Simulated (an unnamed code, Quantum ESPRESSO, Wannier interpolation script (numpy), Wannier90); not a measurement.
# CrTe: cost and accuracy of the Hall conductivities

Aim: repeat the whole chain for CrTe with tighter settings, and see what each step buys.

Calculated with the unnamed code; PBE, plane waves, spinors with spin–orbit coupling; Wannier interpolation.

## (1) The starting structure

It takes space group P6_3/mmc (No. 194, hexagonal). The conventional cell has a = 3.981 Å, b = 3.981 Å, c = 6.211 Å, α = 90.00°, β = 90.00°, γ = 120.00°. Cr has 6 Te at 2.77 Å and 2 Cr at 3.11 Å nearest. Nearest to Te lie 6 Cr at 2.77 Å. Farther neighbours and most contacts between anions are not listed.

The cell is taken from the Crystallography Open Database. 

## (2) The state with spin–orbit coupling, the unnamed code

Anomalous and spin Hall currents need spin–orbit coupling here, so the states are spinors from the start. The run fixes the density and the energy scale for the windows of the Wannier step. With the coupling on, the direction of the moments lowers the symmetry and decides which components may be finite. A path through the zone is solved too, as a test for the model.

Starting order: parallel moments, majority spin along (0.00, 0.00, 1.00).

Input file input.yaml:

```yaml
crystal:
  lattice:
    - [3.981, 0.0, 0.0]
    - [-1.9905, 3.4476471325, 0.0]
    - [0.0, 0.0, 6.211]
  atoms:
    - { symbol: Cr, position: [0.0, 0.0, 0.0], spin: 3.0, spin_axis: [0.0, 0.0, 1.0] }
    - { symbol: Cr, position: [0.0, 0.0, 0.5], spin: 3.0, spin_axis: [0.0, 0.0, 1.0] }
    - { symbol: Te, position: [0.3333333333, 0.6666666667, 0.25] }
    - { symbol: Te, position: [0.6666666667, 0.3333333333, 0.75] }
kpoints:
  mp_grid: { grid: [5, 5, 3] }
  band_path:
    path:
      - [0.0, 0.0, 0.0]
      - [0.5, 0.0, 0.0]
      - [0.3333333333, 0.3333333333, 0.0]
      - [0.0, 0.0, 0.0]
      - [0.0, 0.0, 0.5]
      - [0.5, 0.0, 0.5]
    npoints: 15
scf:
  occupations: { method: fermi_dirac, width: 0.05 }
  n_extra_bands: 18
  max_iter: 120
hamiltonian:
  xc: pbe
  pseudopotentials: { kind: nc_fr }
magnetization:
  noncollinear: true
  spin_orbit: true
basis:
  ecutwfc: 900.0
output:
  write_bands: true
  eigenvalues: true
checkpoint:
  write: ck
```

Command:

```
$ dft run input.yaml --threads 16 --pin off --max-ram 30720MiB --backend cpu --events-out ev --progress --plain --runs-dir out
```

Numbers of over 12 decimals in the logs are rounded to 6 here.

Log:

```text
Warning: basis.ecutwfc = 900 eV is below the records' recommended 1278.935154 eV, and the density's cutoff is lower with it unless basis.ecutrho_ratio is high enough to keep the records' density cutoff: compare with a run at a higher cutoff
scf.n_extra_bands = 18 over 60 filled bands (N_el = 60.0): the run solves 78 bands
Engine: dft, aarch64-unknown-linux-gnu
Pseudopotentials: kind: nc_fr
[...]
k-point 0: bands = [... 56 lower, 12.9630, 13.3414, 13.3762, 13.3945, 13.4244, 14.2567, 14.2649, 14.4607, ... 14 higher]
  k-point 1: bands = [... 56 lower, 12.2223, 12.7209, 13.7293, 14.1362, 14.1900, 14.5175, 14.5244, 14.9950, ... 14 higher]
  k-point 2: bands = [... 56 lower, 12.3690, 12.6385, 13.2989, 13.4275, 14.1026, 14.2649, 14.7117, 14.7377, ... 14 higher]
  k-point 9: bands = [... 56 lower, 12.2378, 12.3622, 12.6417, 13.2151, 14.2516, 14.4216, 14.7532, 14.9443, ... 14 higher]
[key lines of the parts left out:]
SCF converged after 12 iterations
Magnetization: |M| = 7.3484 μB,  M = (+0.0000, +0.0000, +7.3484) μB
Free energy (F): -10542.666375 eV
Fermi energy:    13.656943 eV
```

Wall time 25 s (16 threads of Arm Neoverse V2, shared host); peak memory 4.2 GiB; 6.2 min of CPU time.

Read from the output:

```
Fermi energy  : 13.66 eV
magnetization : 7.348 μB
```

The run ends ferromagnetic, in the typed pattern.

The cutoff lies under the one recommended for these potentials, to save time; total energies need not be converged at it.

## (3) Wannier functions

Hall sums need up to millions of k-points, far too many to solve directly. Wannier functions carry the Hamiltonian from a coarse mesh to any point. States in the frozen window are kept exactly on the mesh, and the wide outer window gives the s and p orbitals states to project on.

Trial orbitals: Cr 4s, Cr 3d, Te 5s and Te 5p (40 spinor functions). The windows are counted from the Fermi energy of the run before: outer to 12.1 eV above it, frozen to 2.0 eV.

input.yaml, the sections that differ from step 2:

```yaml
kpoints:
  mp_grid: { grid: [5, 5, 3] }
checkpoint:
  read: ck
  post_process_only: true
output:
  wannier:
    kmesh: [3, 3, 3]
    projections:
      - { species: Cr, l: s, shell: 4 }
      - { species: Cr, l: d, shell: 3 }
      - { species: Te, l: s, shell: 5 }
      - { species: Te, l: p, shell: 5 }
    seedname: w
    disentanglement: { window: [-0.19, 25.78], frozen_window: [-0.19, 15.66] }
# crystal, scf, hamiltonian, magnetization, basis: as in step 2
```

Log:

```text
[...]
Crystal: 4 atoms, lattice volume = 85.246 Å³
Basis set: ecut = 900 eV, 5203 PW (Γ)
Bands: 78, of which v1, the nominal top of the filled ones, is band 60 counted from 1 (59 counted from 0)
Symmetry: 12 space group operations + 12 with time reversal
[...]
k-points: 10 of 75
Projection manifold: j_resolved (fully-relativistic pseudo-atomic orbitals)
[...]
--- Band table (eV; the first three rows and the last of 10) ---
  k-point 0: bands = [... 56 lower, 12.9630, 13.3414, 13.3762, 13.3945, 13.4244, 14.2567, 14.2649, 14.4607, ... 14 higher]
  k-point 1: bands = [... 56 lower, 12.2223, 12.7209, 13.7293, 14.1362, 14.1900, 14.5175, 14.5244, 14.9950, ... 14 higher]
  k-point 2: bands = [... 56 lower, 12.3690, 12.6385, 13.2989, 13.4275, 14.1026, 14.2649, 14.7117, 14.7377, ... 14 higher]
  k-point 9: bands = [... 56 lower, 12.2378, 12.3622, 12.6417, 13.2151, 14.2516, 14.4216, 14.7532, 14.9443, ... 14 higher]
[key lines of the parts left out:]
Magnetization: |M| = 7.3484 μB,  M = (-0.0000, +0.0000, +7.3484) μB
Free energy (F): -10542.666375 eV
Fermi energy:    13.656943 eV
```

Wall time 18 s (16 threads); peak memory 2.2 GiB.

The run warns that some states missed the solver's threshold; the test on the path below shows whether that reached the model.

The run wrote the overlaps, projections and energies for the next step.

## (4) Interpolation on dense meshes

Now the model is summed over the zone. Several meshes show the convergence; the finer ones use the symmetry of the state to skip equivalent points.

A script picks the subspace from the projections, lowers the spread by a short descent, and takes spin and orbital operators from the orthonormalised projections. Pairs of states closer than 0.02 eV are damped in the spin and orbital sums (the key broadening serves the optics alone). Meshes are rounded to multiples of the Wannier mesh, and the results are averaged over the point group, which imposes its zeros and equalities. The tops of the windows are set anew from the energies on the Wannier mesh. Vectors are given as (σ_yz, σ_zx, σ_xy). The axis is that of the majority spin, which the programs print as a positive magnetization (up less down electrons); the magnetic moment of electrons points against their spin, so papers that count along it give the other sign.

Input file berry.in:

```
seed = w
model = projections
fermi_energy = 13.65694
temperature = 300
threads = 16
electrons = 24
moments = 0.000 0.000 3.164  -0.000 0.000 3.164  0.000 -0.000 -0.024  -0.000 -0.000 -0.024
meshes = 24 24 24  51 51 51  75 75 75
reduce_mesh = true
outer_window = -0.19 25.51
frozen_window = -0.19 15.66
subspace_iterations = 15
spread_steps = 150
start = atomic
broadening = 0.1
plane = -0.5 -0.5 -0.0  1 0 0  0 1 0
plane_points = 61
node_window = 0.2
node_mesh = 10
tight_binding_limit = true
bands_file = bands.tsv
path = 0 0 0  0.5 0 0  0.33333333 0.33333333 0  0 0 0  0 0 0.5  0.5 0 0.5
check_window = 1.5
```

Command:

```
$ python berry.py berry.in
```

Log:

```text
Wannier interpolation of Berry-phase quantities

 bands 102, functions 40, k-points 27 (3 3 3), neighbours 8
 states in the outer window: 56 to 65; frozen: 30 to 33
 subspace: Omega_I = 50.9103 A^2 after 15 iterations; least singular value of the projections 2.42e-11; spread descent 150 steps; share on the trial orbitals 0.9774
 total spread 63.0932 A^2
   n      centre (A)                     spread (A^2)
   1   -0.0005   -0.0002    0.0001     2.9084
   2    0.0000   -0.0006    0.1711     3.9120
   3    0.0005    0.0002    3.1056     2.9084
   4    0.0000    0.0006    3.2766     3.9120
   5    0.0000    0.0000    0.0006     0.9219
   6    0.0001    0.0007    0.0090     1.3265
[...]
sums are averaged over 24 operations of the point group (12 with time reversal)
 Fermi level of the model for 24 electrons at 300 K: 13.7111 eV (+54 meV from the typed one)

 bands on the path within 1.5 eV of the Fermi level: miss against the run's own, r.m.s. 77.4 meV, largest 462 meV (1471 levels)
 model ready after 12 s

 anomalous Hall conductivity at the Fermi level (S/cm)
   mesh            T = 0: yz          zx          xy    |  T: yz          zx          xy       seconds   points summed
   24   24   24          0.0         0.0         9.1  |         0.0         0.0        31.9       4.4     13824
   51   51   51          0.0         0.0       -42.4  |         0.0         0.0      -155.0       2.9      8019
   75   75   75          0.0         0.0      -149.8  |         0.0         0.0       -60.0       7.3     22815
 mesh 24 24 24: spin Hall z:xy x:yz y:zx      26.8     177.6     126.4; orbital     443.6     487.1     898.2; Nernst   0.000   0.000  -1.379
 mesh 51 51 51: spin Hall z:xy x:yz y:zx      74.2     169.4     117.8; orbital     449.9     545.1     918.3; Nernst   0.000   0.000  -1.290
 mesh 75 75 75: spin Hall z:xy x:yz y:zx      51.6     170.6     120.0; orbital     445.6     545.8     911.2; Nernst   0.000   0.000  -1.124
 without the off-diagonal position elements, mesh 51 51 51, at T:         0.0         0.0      -150.7
 largest part removed by the averaging on the shifted mesh 24 24 24 (noise of model and mesh): ahc 31, shc 46, ohc 30

 at the Fermi level, T = 300 K: states below 24.000, density of states 2.242 /eV a cell
 anomalous Nernst conductivity yz zx xy (A/(m K)):     0.000     0.000    -1.124
 plasma energies xx yy zz (eV):    3.754    3.754    5.060
 spin moment of the model (muB):    0.000    0.000    7.294
 orbital moment about the atoms (muB):   0.0000   0.0000  -0.0018
 spin Hall conductivity ((hbar/e) S/cm); rows current, columns field
   x         0.0        0.0        0.0
             0.0        0.0      170.6
             0.0     -120.0        0.0
   y         0.0        0.0     -170.6
             0.0        0.0        0.0
           120.0        0.0        0.0
   z         0.0       51.6        0.0
           -51.6        0.0        0.0
             0.0        0.0        0.0
 orbital (atom-centred) Hall conductivity ((hbar/e) S/cm); rows current, columns field
   x         0.0        0.0        0.0
             0.0        0.0      545.8
             0.0     -911.2        0.0
   y         0.0        0.0     -545.8
             0.0        0.0        0.0
           911.2        0.0        0.0
   z         0.0      445.6        0.0
          -445.6        0.0        0.0
             0.0        0.0        0.0
[...]
curvature map on 61 x 61 points: largest |Omega| x y z (A^2)       65.3       34.1      156.1

 touching points of neighbouring bands within 0.2 eV: 10 found (7 s; the search isn't exhaustive)
    k (fractional)              lower band  E-EF (eV)  Chern number
   0.3967  -0.4109  -0.4411       24       0.157 line or unresolved
   0.0172  -0.4004   0.4449       24       0.153 line or unresolved
  -0.2820   0.4111  -0.0237       24      -0.036 line or unresolved
   0.1317   0.2738  -0.0035       24      -0.032 line or unresolved
   0.3714   0.3738  -0.0663       24      -0.106 line or unresolved
  -0.0258   0.4015   0.4402       24       0.146 line or unresolved
  -0.2883  -0.2940   0.0225       24      -0.031       +1
  -0.3703   0.4447   0.3846       24       0.127 line or unresolved
  -0.3657  -0.3649  -0.0131       24      -0.140       +1
   0.3442  -0.0121  -0.4873       24       0.083       -1

 done after 41 s
```

Run time: 41 s. Hardware: 16 threads; peak memory 0.29 GiB; 4.8 min of CPU time.

The model misses the run's bands near the Fermi energy by more than 50 meV r.m.s. or 400 meV, so its sums are not taken as properties.

Read from the output:

| Property | Result |
| --- | --- |
| least singular value of the projections | 2.42e-11 |
| miss along the path near the Fermi energy, r.m.s. | 0.07743 eV |
| miss along the path near the Fermi energy, largest | 0.4617 eV |

## (5) SCF on spinors, the unnamed code

The chain is run anew with the cutoff, the self-consistent mesh, the Wannier mesh and the top of the frozen window raised together, so their effects aren't told apart.

Starting order: parallel moments, majority spin along (0.00, 0.00, 1.00).

input.yaml, the sections that differ from step 3:

```yaml
kpoints:
  mp_grid: { grid: [6, 6, 4] }
  band_path:
    path:
      - [0.0, 0.0, 0.0]
      - [0.5, 0.0, 0.0]
      - [0.3333333333, 0.3333333333, 0.0]
      - [0.0, 0.0, 0.0]
      - [0.0, 0.0, 0.5]
      - [0.5, 0.0, 0.5]
    npoints: 15
basis:
  ecutwfc: 1020.0
output:
  write_bands: true
  eigenvalues: true
checkpoint:
  write: ck
# crystal, scf, hamiltonian, magnetization: as in step 3
```

Command:

```
$ dft run input.yaml --threads 16 --pin off --max-ram 30720MiB --backend cpu --events-out ev --progress --plain --runs-dir out
```

Log:

```text
[...]
Crystal: 4 atoms, lattice volume = 85.246 Å³
Basis set: ecut = 1020 eV, 6303 PW (Γ)
Bands: 78, of which v1, the nominal top of the filled ones, is band 60 counted from 1 (59 counted from 0)
Symmetry: 12 space group operations + 12 with time reversal
[...]
k-points: 21 of 144 (time reversal used)
[...]
k-point 0: bands = [... 56 lower, 12.9749, 13.3687, 13.3776, 13.3873, 13.4272, 14.2803, 14.2885, 14.4933, ... 14 higher]
  k-point 1: bands = [... 56 lower, 12.4869, 12.9426, 13.3660, 13.7603, 14.0032, 14.4313, 14.4388, 15.0733, ... 14 higher]
  k-point 2: bands = [... 56 lower, 12.2689, 12.2689, 14.4284, 14.4284, 14.7712, 14.7712, 14.8105, 14.8105, ... 14 higher]
  k-point 20: bands = [... 56 lower, 12.4951, 12.5495, 12.6002, 12.6211, 14.7694, 14.7757, 15.0702, 15.0743, ... 14 higher]
[key lines of the parts left out:]
SCF converged after 12 iterations
Magnetization: |M| = 7.5035 μB,  M = (+0.0000, +0.0000, +7.5035) μB
Free energy (F): -10543.172962 eV
Fermi energy:    13.685777 eV
```

Elapsed: 40 s, on 16 threads; peak memory 5.5 GiB.

Read from the output:

```yaml
fermi_energy: 13.69 eV
magnetization: 7.503 μB
```

The run ends ferromagnetic, in the typed pattern.

Against the run before, the free energy moves by -127 meV an atom.

## (6) Wannier functions

The Wannier step is made anew for this run.

Trial orbitals: Cr 4s, Cr 3d, Te 5s and Te 5p (40 spinor functions). The windows are counted from the Fermi energy of the run before: outer to 12.1 eV above it, frozen to 3.0 eV.

input.yaml, the sections that differ from step 5:

```yaml
kpoints:
  mp_grid: { grid: [6, 6, 4] }
checkpoint:
  read: ck
  post_process_only: true
output:
  wannier:
    kmesh: [4, 4, 3]
    projections:
      - { species: Cr, l: s, shell: 4 }
      - { species: Cr, l: d, shell: 3 }
      - { species: Te, l: s, shell: 5 }
      - { species: Te, l: p, shell: 5 }
    seedname: w
    disentanglement:
      window: [-0.19, 25.76]
      frozen_window: [-0.19, 16.69]
      conv_tol: 1.0e-07
      mix: 1.0
    minimise: true
    conv_tol: 1.0e-05
    max_iter: 1500
    write_tb: true
    ahc: { kmesh: [12, 12, 9], sigma_tolerance_s_per_cm: 25.0 }
# crystal, scf, hamiltonian, magnetization, basis: as in step 5
```

Log:

```text
[...]
Crystal: 4 atoms, lattice volume = 85.246 Å³
Basis set: ecut = 1020 eV, 6303 PW (Γ)
Bands: 78, of which v1, the nominal top of the filled ones, is band 60 counted from 1 (59 counted from 0)
Symmetry: 12 space group operations + 12 with time reversal
[...]
k-points: 21 of 144 (time reversal used)
Projection manifold: j_resolved (fully-relativistic pseudo-atomic orbitals)
[...]
WARN: <dir> 1512 periodic images of 1342 elements of H(R) lie 4.88e-4 to 1.95e-3 Å beyond their element's nearest image, near the 9.77e-4 Å window within which an element is shared among its images; whether they share it moves the interpolated H(k) by 1.7e-1 eV (Frobenius norm, root mean square over the Brillouin zone); at the model's own mesh points H(k) does not change
[key lines of the parts left out:]
Magnetization: |M| = 7.5035 μB,  M = (-0.0000, +0.0000, +7.5035) μB
Free energy (F): -10543.172962 eV
Fermi energy:    13.685777 eV
```

The job ended after 52 s (16 threads; peak memory 3.6 GiB).

This step gave:

```
gauge-invariant spread                         : 59.20 Å²
total spread                                   : 75.85 Å²
line searches of the spread                    : 210
subspace iterations                            : 64
mean miss of frozen states between mesh points : 0.01605 eV
```

The run warns that some states missed the solver's threshold; the test on the path below shows whether that reached the model.

(Continued in part 2 of 2.)

[Logs and program files are shortened in this print: banners, set-up blocks, solver, clock and traceback lines can be left out without a mark of their own.]

[Logs are printed without paths, hosts, clocks, repeated set-up lines and the standing remarks that a program may print on its own settings, such as how far it seeks lower states.]

[Hosts, paths, dates, database ids (printed as entryN), source tags and the programs' standing remarks are cut or masked in the printed files.]

[Where a cell is said to come from a database of computed structures, the database is the Materials Project.]

[Lattice constants of own cells that a recipe calls measured were typed without a cited source.]

[This study's Quantum ESPRESSO runs used version 7.5.]
